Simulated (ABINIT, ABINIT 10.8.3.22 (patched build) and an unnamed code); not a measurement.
**Do two plane-wave codes agree on CsH (Pm-3m)?**

Aim: repeat a many-body step on CsH (Pm-3m) in a second program.

Calculated with ABINIT 10.8.3.22 (patched build) and the unnamed code; LDA and many-body steps on it, plane waves.

### Step 1. The starting structure

It takes space group Pm-3m (No. 221, cubic). Conventional cell: a = 3.818 Å, b = 3.818 Å, c = 3.818 Å, α = 90.00°, β = 90.00°, γ = 90.00°. Nearest to Cs lie 8 H at 3.31 Å. Nearest to H lie 8 Cs at 3.31 Å. Farther neighbours are not listed.

The cell and positions are those that the Materials Project relaxed with its own functionals (PBE, PBE+U or r2SCAN), kept fixed. Spin-orbit coupling is left out unless a step names it.

### Step 2. Empty states on the mesh, 4×4×4 mesh, 103 bands

This step: ABINIT 10.8.3.22 (patched build); DFT, LDA, plane waves, norm-conserving pseudopotentials.

The sums over transitions need many empty states on a uniform mesh; this step solves for them.

run.abi reads:

```
acell 3*1.0 Angstrom
rprim 
  3.818408540000 0.000000000000 0.000000000000
  0.000000000000 3.818408540000 0.000000000000
  0.000000000000 0.000000000000 3.818408540000
ntypat 2
znucl 55 1
natom 2
typat 1 2
xred 
  0.000000000000 0.000000000000 0.000000000000
  0.500000000000 0.500000000000 0.500000000000
pp_dirpath "pseudos"
pseudos "Cs.upf, H.upf"
ecut 31
ngkpt 4 4 4
nshiftk 1
shiftk 0 0 0
kptopt 1
chksymbreak 0
iscf -2
irdden 1
istwfk *1
nband 103
nbdbuf 8
tolwfr 1e-09
nstep 60
prtvol 0
indata_prefix "in"
outdata_prefix "out"
tmpdata_prefix "tmp"
```

Started as:

```bash
> abinit run.abi > log
```

Numbers of over 12 decimals in the logs are rounded to 6 here.

What it wrote:

```text
.Version 10.8.3.22 of ABINIT. v10.8.2 released Aug 2026.

 Symmetries : space group Pm -3 m (#221); Bravais cP (primitive cubic)
[... echo of the input left out ...]
== DATASET  1 ==================================================================
-   mpi_nproc: 1, omp_nthreads: -1 (-1 if OMP is not activated)

--- !DatasetInfo
iteration_state: {dtset: 1, }
dimensions: {natom: 2, nkpt: 10, mband: 103, nsppol: 1, nspinor: 1, nspden: 1, mpw: 3136, }
cutoff_energies: {ecut:  31.0, pawecutdg:  -1.0, }
[...]
2.15821    2.15821    2.17911    2.17911    2.17911    2.19647    2.19647    2.19647
   2.70776    2.70776    2.77754    2.77754    2.77754    2.83326    2.85043    2.85043
   2.85043    2.85340    2.85340    2.85340    2.89946    3.04283    3.04295
 prteigrs : prtvol=0 or 1, do not print more k-points.

== END DATASET(S) ==============================================================
================================================================================

 -outvars: echo values of variables after computation  --------
            nband         103
             nkpt          10
          spgroup         221
 [... the other variables as echoed above ...]

 Calculation completed.
```

It took 72 s on 1 MPI rank of Arm Neoverse V1, shared host; peak memory 0.11 GiB.

This step gave:

```
gap                                                           : 2.297 eV
k of the valence top                                          : 0.5, 0.5, 0.5
k of the conduction bottom                                    : 0.5, 0, 0
least direct gap                                              : 2.488 eV
k points computed                                             : 10
lowest point of the top converged band, above the valence top : 66.6088 eV
```

On this mesh the gap is 2.297 eV.

The density comes from a self-consistent run that is not shown.

### Step 3. Screening, 4×4×4 mesh, 41 bands, screening to 114.3 eV

The RPA dielectric matrix is built and inverted for each q.

This step: RPA screening on LDA, plane waves, norm-conserving pseudopotentials.

run.abi, as its differences from that of step 2:

```diff
@@ -20,10 +20,11 @@
 chksymbreak 0
-iscf -2
-irdden 1
 istwfk *1
-nband 103
-nbdbuf 8
-tolwfr 1e-09
-nstep 60
-prtvol 0
+occopt 1
+irdwfk 1
+optdriver 3
+nband 41
+ecuteps 4.2
+inclvkb 2
+awtr 1
+symchi 1
 indata_prefix "in"
```

Started as:

```bash
> abinit run.abi > log
```

What it wrote:

```text
.Version 10.8.3.22 of ABINIT. v10.8.2 released Aug 2026.

 Symmetries : space group Pm -3 m (#221); Bravais cP (primitive cubic)
[... echo of the input left out ...]
== DATASET  1 ==================================================================
-   mpi_nproc: 1, omp_nthreads: -1 (-1 if OMP is not activated)

--- !DatasetInfo
iteration_state: {dtset: 1, }
dimensions: {natom: 2, nkpt: 10, mband: 41, nsppol: 1, nspinor: 1, nspden: 1, mpw: 3136, }
cutoff_energies: {ecut:  31.0, pawecutdg:  -1.0, }
electrons: {nelect:   1.00000000E+01, charge:   0.00000000E+00, occopt:   1.00000000E+00, tsmear:   1.00000000E-02, }

 SCREENING: Calculation of the susceptibility and dielectric matrices

 Based on a program developped by R.W. Godby, V. Olevano, G. Onida, and L. Reining.
 Incorporated in ABINIT by V. Olevano, G.-M. Rignanese, and M. Torrent.
.Using double precision arithmetic ; gwpc =  8

[... cell and pseudopotentials left out ...]
--------------------------------------------------------------------------------

 ==== K-mesh for the wavefunctions ====
 Number of points in the irreducible wedge :    10
[... list of points left out ...]
 Together with 48 symmetry operations and time-reversal symmetry
 yields    64 points in the full Brillouin Zone.

 ==== Q-mesh for the screening function ====
 Number of points in the irreducible wedge :    10
[... list of points left out ...]
 Together with 48 symmetry operations and time-reversal symmetry
 yields    64 points in the full Brillouin Zone.

 setmesh: FFT mesh size selected  =    25x   25x   25
          total number of points  =        15625

 vcoul_init : cutoff-mode = AUXILIARY_FUNCTION
 q-points for optical limit:   1
     1)      0.000010    0.000020    0.000030

- screening: taking advantage of time-reversal symmetry
- Maximum band index for partially occupied states nbvw = 5
- Remaining bands to be divided among processors   nbcw = 36
- Number of bands treated by each node ~36

 Number of electrons calculated from density =   10.0000; Expected =   10.0000
 average of density, n =  0.026617
 r_s =    2.0777
 omega_plasma =   15.7374 [eV]

 calculating chi0 at frequencies [eV] :
  1    0.000000E+00    0.000000E+00
  2    0.000000E+00    1.573743E+01

--------------------------------------------------------------------------------
  q-point number  1        q = ( 0.000000, 0.000000, 0.000000) [r.l.u.]
--------------------------------------------------------------------------------
[... chi0 elements left out ...]
 For q-point:  0.000010 0.000020 0.000030
  dielectric constant =   3.8327
  dielectric constant without local fields =   4.3566

  Average fulfillment of the sum rule on Im[epsilon] for q-point    1 :     68.06  [%]
[... wings left out ...]
  q-point number  2        q = ( 0.250000, 0.000000, 0.000000) [r.l.u.]
--------------------------------------------------------------------------------
[... chi0 elements left out ...]
  Average fulfillment of the sum rule on Im[epsilon] for q-point    2 :     94.16  [%]

 [... 8 further q-points ...]
```

Run time: 15 s. Hardware: 1 MPI rank; peak memory 0.19 GiB.

Numbers from this step:

```
ε∞ with local fields, on this mesh, along the program's q direction : 3.833
the same without local fields                                       : 4.357
plasma frequency                                                    : 15.74 eV
plane waves in the screening matrix                                 : 171
```

Local fields lower ε∞ by 12 %. On a Γ-centred mesh this coarse the value itself is usually too large, while a short band sum pulls it down.

### Step 4. ABINIT, norm-conserving, Godby-Needs plasmon pole

The self-energy is evaluated for the states that the input lists, and the levels follow from it, in one-shot runs by the linearised quasiparticle equation.

This step: G0W0 on LDA, plane waves, norm-conserving pseudopotentials.

run.abi, as its differences from that of step 3:

```diff
@@ -23,8 +23,19 @@
 irdwfk 1
-optdriver 3
+optdriver 4
 nband 41
+gwcalctyp 0
+ecutsigx 31
+symsigma 1
+nkptgw 3
+kptgw 
+  0.5000000000 0.5000000000 0.5000000000
+  0.5000000000 0.0000000000 0.0000000000
+  0.0000000000 0.0000000000 0.0000000000
+bdgw 
+  2 8
+  3 7
+  2 7
 ecuteps 4.2
-inclvkb 2
-awtr 1
-symchi 1
+irdscr 1
+ppmodel 1
 indata_prefix "in"
```

Started as:

```bash
> abinit run.abi > log
```

What it wrote:

```text
.Version 10.8.3.22 of ABINIT. v10.8.2 released Aug 2026.

 Symmetries : space group Pm -3 m (#221); Bravais cP (primitive cubic)
[... echo of the input left out ...]
== DATASET  1 ==================================================================
-   mpi_nproc: 1, omp_nthreads: -1 (-1 if OMP is not activated)

--- !DatasetInfo
iteration_state: {dtset: 1, }
dimensions: {natom: 2, nkpt: 10, mband: 41, nsppol: 1, nspinor: 1, nspden: 1, mpw: 3136, }
cutoff_energies: {ecut:  31.0, pawecutdg:  -1.0, }
electrons: {nelect:   1.00000000E+01, charge:   0.00000000E+00, occopt:   1.00000000E+00, tsmear:   1.00000000E-02, }

 SIGMA: Calculation of the GW corrections

 Based on a program developped by R.W. Godby, V. Olevano, G. Onida, and L. Reining.
 Incorporated in ABINIT by V. Olevano, G.-M. Rignanese, and M. Torrent.
.Using double precision arithmetic ; gwpc =  8

[... cell and pseudopotentials left out ...]
--------------------------------------------------------------------------------

 ==== K-mesh for the wavefunctions ====
 Number of points in the irreducible wedge :    10
[... list of points left out ...]
 Together with 48 symmetry operations and time-reversal symmetry
 yields    64 points in the full Brillouin Zone.

 ==== Q-mesh for screening function ====
 Number of points in the irreducible wedge :    10
[... list of points left out ...]
 Together with 48 symmetry operations and time-reversal symmetry
 yields    64 points in the full Brillouin Zone.

 vcoul_init : cutoff-mode = AUXILIARY_FUNCTION
 q-points for optical limit:   1
     1)      0.000010    0.000020    0.000030
 setmesh: FFT mesh size selected  =    40x   40x   40
          total number of points  =        64000

 Number of electrons calculated from density =   10.0000; Expected =   10.0000
 average of density, n =  0.026617
 r_s =    2.0777
 omega_plasma =   15.7374 [eV]

 === KS Band Gaps ===
  >>>> For spin  1
   Minimum direct gap =   2.4881 [eV], located at k-point      :   0.5000  0.5000  0.5000
   Fundamental gap    =   2.2974 [eV], Top of valence bands at :   0.5000  0.5000  0.5000
                                       Bottom of conduction at :   0.5000  0.0000  0.0000
 SIGMA fundamental parameters:
 PLASMON POLE MODEL  1
 number of plane-waves for SigmaX                 3071
 number of plane-waves for SigmaC and W            171
 number of plane-waves for wavefunctions          3071
 number of bands                                    41
 number of independent spin polarizations            1
 number of spinorial components                      1
 number of k-points in IBZ                          10
 number of q-points in IBZ                          10
 number of symmetry operations                      48
 number of k-points in BZ                           64
 number of q-points in BZ                           64
 number of frequencies for dSigma/dE                 9
 frequency step for dSigma/dE [eV]                0.25
 number of omega for Sigma on real axis              0
 max omega for Sigma on real axis  [eV]           0.00
 zcut for avoiding poles [eV]                     0.10

 EPSILON^-1 parameters (SCR file):
 dimension of the eps^-1 matrix on file            171
 dimension of the eps^-1 matrix used               171
 number of plane-waves for wavefunctions          3071
 number of bands                                    41
 number of q-points in IBZ                          10
 number of frequencies                               2
 number of real frequencies                          1
 number of imag frequencies                          1

 matrix elements of self-energy operator (all in [eV])

 Perturbative Calculation

--- !SelfEnergy_ee
iteration_state: {dtset: 1, }
kpoint     : [   0.500,    0.500,    0.500, ]
spin       : 1
KS_gap     :    2.488
QP_gap     :    4.402
Delta_QP_KS:    1.913
data: !SigmaeeData |
     Band     E0 <VxcDFT>   SigX SigC(E0)      Z dSigC/dE  Sig(E)    E-E0       E
        2  -6.265 -12.525 -17.202   2.925   0.773  -0.293 -13.880  -1.355  -7.620
        3  -6.265 -12.525 -17.202   2.925   0.773  -0.293 -13.880  -1.355  -7.620
        4  -6.265 -12.525 -17.202   2.925   0.773  -0.293 -13.880  -1.355  -7.620
        5   2.652  -9.762 -12.821   1.793   0.772  -0.295 -10.740  -0.977   1.675
        6   5.141  -7.818  -3.689  -2.994   0.825  -0.213  -6.882   0.936   6.077
        7   5.141  -7.818  -3.689  -2.994   0.825  -0.213  -6.882   0.936   6.077
[...]
--- !SelfEnergy_ee
iteration_state: {dtset: 1, }
kpoint     : [   0.500,    0.000,    0.000, ]
spin       : 1
KS_gap     :    2.559
QP_gap     :    4.563
Delta_QP_KS:    2.004
data: !SigmaeeData |
     Band     E0 <VxcDFT>   SigX SigC(E0)      Z dSigC/dE  Sig(E)    E-E0       E
[...]
--- !SelfEnergy_ee
iteration_state: {dtset: 1, }
kpoint     : [   0.000,    0.000,    0.000, ]
spin       : 1
KS_gap     :    5.220
QP_gap     :    7.454
Delta_QP_KS:    2.234
data: !SigmaeeData |
     Band     E0 <VxcDFT>   SigX SigC(E0)      Z dSigC/dE  Sig(E)    E-E0       E
[...]
5   0.539  -8.712 -12.293   2.192   0.765  -0.306  -9.775  -1.063  -0.524
        6   5.759  -8.498  -3.789  -3.280   0.820  -0.220  -7.327   1.171   6.930
        7   5.759  -8.498  -3.789  -3.280   0.820  -0.220  -7.327   1.171   6.930

== END DATASET(S) ==============================================================
================================================================================

 -outvars: echo values of variables after computation  --------
           etotal      0.0000000000E+00
            nband          41
             nkpt          10
          spgroup         221
 [... the other variables as echoed above ...]

 Calculation completed.
```

It took 16 s on 1 MPI rank; peak memory 0.21 GiB.

This step gave:

| Quantity | Value |
| --- | --- |
| G0W0 gap on the points computed | 4.261 eV |
| starting gap on the mesh | 2.297 eV |
| k of the valence top | 0.5, 0.5, 0.5 |
| k of the conduction bottom | 0.5, 0, 0 |
| Z at the valence top | 0.772 |
| Z at the conduction bottom | 0.827 |
| least direct G0W0 gap on the computed points | 4.402 eV |

The gap on the mesh goes from 2.30 eV to 4.26 eV, a correction of +1.96 eV.

### Step 5. Screening, 4×4×4 mesh, 41 bands, screening to 114.3 eV

This step: RPA screening on LDA, plane waves, norm-conserving pseudopotentials.

run.abi, as its differences from that of step 4:

```diff
@@ -23,19 +23,14 @@
 irdwfk 1
-optdriver 4
+optdriver 3
 nband 41
-gwcalctyp 0
-ecutsigx 31
-symsigma 1
-nkptgw 3
-kptgw 
-  0.5000000000 0.5000000000 0.5000000000
-  0.5000000000 0.0000000000 0.0000000000
-  0.0000000000 0.0000000000 0.0000000000
-bdgw 
-  2 8
-  3 7
-  2 7
 ecuteps 4.2
-irdscr 1
-ppmodel 1
+inclvkb 2
+awtr 1
+symchi 1
+gwcalctyp 2
+nfreqre 16
+freqremax 40 eV
+nfreqim 8
+spmeth 1
+nomegasf 120
 indata_prefix "in"
```

Started as:

```bash
> abinit run.abi > log
```

What it wrote:

```text
.Version 10.8.3.22 of ABINIT. v10.8.2 released Aug 2026.

 Symmetries : space group Pm -3 m (#221); Bravais cP (primitive cubic)
[... echo of the input left out ...]
== DATASET  1 ==================================================================
-   mpi_nproc: 1, omp_nthreads: -1 (-1 if OMP is not activated)

--- !DatasetInfo
iteration_state: {dtset: 1, }
dimensions: {natom: 2, nkpt: 10, mband: 41, nsppol: 1, nspinor: 1, nspden: 1, mpw: 3136, }
cutoff_energies: {ecut:  31.0, pawecutdg:  -1.0, }
electrons: {nelect:   1.00000000E+01, charge:   0.00000000E+00, occopt:   1.00000000E+00, tsmear:   1.00000000E-02, }

 SCREENING: Calculation of the susceptibility and dielectric matrices

 Based on a program developped by R.W. Godby, V. Olevano, G. Onida, and L. Reining.
 Incorporated in ABINIT by V. Olevano, G.-M. Rignanese, and M. Torrent.
.Using double precision arithmetic ; gwpc =  8

[... cell and pseudopotentials left out ...]
--------------------------------------------------------------------------------

 ==== K-mesh for the wavefunctions ====
 Number of points in the irreducible wedge :    10
[... list of points left out ...]
 Together with 48 symmetry operations and time-reversal symmetry
 yields    64 points in the full Brillouin Zone.

 ==== Q-mesh for the screening function ====
 Number of points in the irreducible wedge :    10
[... list of points left out ...]
 Together with 48 symmetry operations and time-reversal symmetry
 yields    64 points in the full Brillouin Zone.

 setmesh: FFT mesh size selected  =    25x   25x   25
          total number of points  =        15625

 vcoul_init : cutoff-mode = AUXILIARY_FUNCTION
 q-points for optical limit:   1
     1)      0.000010    0.000020    0.000030

- screening: taking advantage of time-reversal symmetry
- Maximum band index for partially occupied states nbvw = 5
- Remaining bands to be divided among processors   nbcw = 36
- Number of bands treated by each node ~36

 Number of electrons calculated from density =   10.0000; Expected =   10.0000
 average of density, n =  0.026617
 r_s =    2.0777
 omega_plasma =   15.7374 [eV]

 calculating chi0 at frequencies [eV] :
  1    0.000000E+00    0.000000E+00
  2    2.666667E+00    0.000000E+00
  3    5.333333E+00    0.000000E+00
[...]
23    0.000000E+00    4.008049E+01
 24    0.000000E+00    5.643376E+01

--------------------------------------------------------------------------------
  q-point number  1        q = ( 0.000000, 0.000000, 0.000000) [r.l.u.]
--------------------------------------------------------------------------------
[... chi0 elements left out ...]
  [... further frequencies ...]

 No. of calculated frequencies >  15, stop printing
 For q-point:  0.000010 0.000020 0.000030
  dielectric constant =   3.8429
  dielectric constant without local fields =   4.3688

  Average fulfillment of the sum rule on Im[epsilon] for q-point    1 :     68.06  [%]
[... wings left out ...]
  q-point number  2        q = ( 0.250000, 0.000000, 0.000000) [r.l.u.]
--------------------------------------------------------------------------------
[... chi0 elements left out ...]
  [... further frequencies ...]

 No. of calculated frequencies >  15, stop printing
  Average fulfillment of the sum rule on Im[epsilon] for q-point    2 :     94.16  [%]

 [... 8 further q-points ...]
```

Wall time 26 s (1 MPI rank); peak memory 0.26 GiB.

This step gave:

```yaml
eps_infinity_with_local_fields_on_this_mesh_along_the_program_s_q_direction: 3.843
the_same_without_local_fields: 4.369
plasma_frequency: 15.74 eV
plane_waves_in_the_screening_matrix: 171
```

(Continued in part 2 of 2.)

[Paths, hosts, dates, memory and timing lines, banners, echoed tables and standing remarks are left out of the program output.]

[Logs are printed without paths, hosts, clocks, repeated set-up lines and the standing remarks that a program may print on its own settings, such as how far it seeks lower states.]

[Runs of the session that timed out or met a known fault of the program may be left out.]

[Hosts, paths, dates, database ids (printed as entryN), source tags and the programs' standing remarks are cut or masked in the printed files.]

[G0W0 gaps are taken among the corrected bands and points alone; a level outside them can change the order at an edge.]

[Where the unnamed code stands beside ABINIT at settings called matched, ABINIT's density can come from a denser mesh and the files from another edition; pairs whose starting gaps differed by over 0.03 eV were left out, so agreement reads better than it is.]
